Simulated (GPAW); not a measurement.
The O K edge of atom 2 in LiTiO2 (R3m), with 3 Ti at 2.07 Å and 3 Li at 2.13 Å (octahedral, site symmetry 3m), was computed in 2 ways: excited-electron core hole (neutral cell) and no core hole. Program and functional: GPAW, LDA, Gaussian full width 0.9 eV up to 4 eV, rising linearly to 3.5 eV at 25 eV; cells of 4 and 28 atoms (the run without a hole in the smaller).

Each run is counted from its own lowest empty level or Fermi level and scaled to a mean of 1 over its first 20 eV.

```
E (eV)  run 1  run 2
  -2.0   0.00   0.00
  -1.4   0.00   0.00
  -0.8   0.01   0.03
  -0.2   0.27   0.39
   0.4   0.99   1.02
   1.0   1.19   1.15
   1.6   1.03   1.05
   2.2   0.68   1.02
   2.8   1.54   1.95
   3.4   2.16   1.35
   4.0   0.73   0.58
   4.6   0.39   1.07
   5.2   1.00   1.62
   5.8   1.36   1.00
   6.4   0.79   0.65
   7.0   0.60   1.06
   7.6   0.94   1.47
   8.2   1.13   1.40
   8.8   1.00   1.31
   9.4   0.93   1.43
  10.0   1.00   1.64
  10.6   1.26   1.92
  11.2   1.77   2.00
  11.8   2.19   1.75
  12.4   2.27   1.40
  13.0   2.05   1.04
  13.6   1.59   0.67
  14.2   1.03   0.39
  14.8   0.59   0.25
  15.4   0.35   0.20
  16.0   0.26   0.22
  16.6   0.27   0.29
  17.2   0.34   0.39
  17.8   0.42   0.46
  18.4   0.45   0.47
  19.0   0.43   0.45
  19.6   0.39   0.42
  20.2   0.37   0.43
  20.8   0.38   0.46
  21.4   0.39   0.50
  22.0   0.42   0.54
  22.6   0.44   0.57
  23.2   0.45   0.59
  23.8   0.44   0.60
  24.4   0.44   0.60
  25.0   0.43   0.60
  25.6   0.42   0.61
  26.2   0.42   0.64
  26.8   0.42   0.69
  27.4   0.44   0.80
  28.0   0.49   0.96
  28.6   0.57   1.17
  29.2   0.70   1.40
  29.8   0.86   1.60
  30.4   1.04   1.73
  31.0   1.21   1.76
  31.6   1.35   1.70
```

Q: Which run is which?

Run 1: no core hole (area from −2 to 6 eV 6.7, main maxima 0.8 eV (1.20), 3.2 eV (2.26), 5.7 eV (1.38) and 12.2 eV (2.28)). Run 2: excited-electron core hole (neutral cell) (area from −2 to 6 eV 7.3, main maxima 0.9 eV (1.16), 2.9 eV (2.00), 5.2 eV (1.62), 7.8 eV (1.49) and 11.0 eV (2.02)). With each curve scaled to its own mean, the area from −2 to 6 eV with the hole is 7.3 against 6.7, and the centre of weight from −1 to 20 eV moves by -0.6 eV (first and strongest maxima below 20 eV: 0.8 eV (1.20), 3.2 eV (2.26), 5.7 eV (1.38) and 12.2 eV (2.28) without the hole, 0.9 eV (1.16), 2.9 eV (2.00), 5.2 eV (1.62) and 11.0 eV (2.02) with it); the shape changes all the same, by 40 % r.m.s.

What the underlying runs cost (GPAW, LDA, LiTiO2, cutoff 500 eV), all on 4 MPI ranks of Arm Neoverse V2, shared host:

| run | atoms | k-mesh | spectrum's k-mesh | empty bands | core hole | wall time |
| --- | --- | --- | --- | --- | --- | --- |
| SCF | 4 | 10×10×10 | – | – | – | 65 s |
| core-level spectrum | 4 | 13×13×13 | 8×8×8 | 31 | – | 4.4 min |
| core-level spectrum | 28 | 3×3×3 | 4×4×4 | 198 | XCH | 12 min |

[Banner, clock and machine lines of the logs are left out without a mark of their own.]

[Logs are printed without paths, hosts, clocks, repeated set-up lines and the standing remarks that a program may print on its own settings, such as how far it seeks lower states.]

[Hosts, paths, dates, database ids (printed as entryN), source tags and the programs' standing remarks are cut or masked in the printed files.]

[Lists of maxima count a maximum above −3 eV only where it reaches 4 % of the highest in the window and stands out from its surroundings by 2 % of it (1.5 % where it reaches 55 %); shoulders and weaker maxima are passed over, and of the rest the first, up to two pre-edge ones and the few strongest are named.]
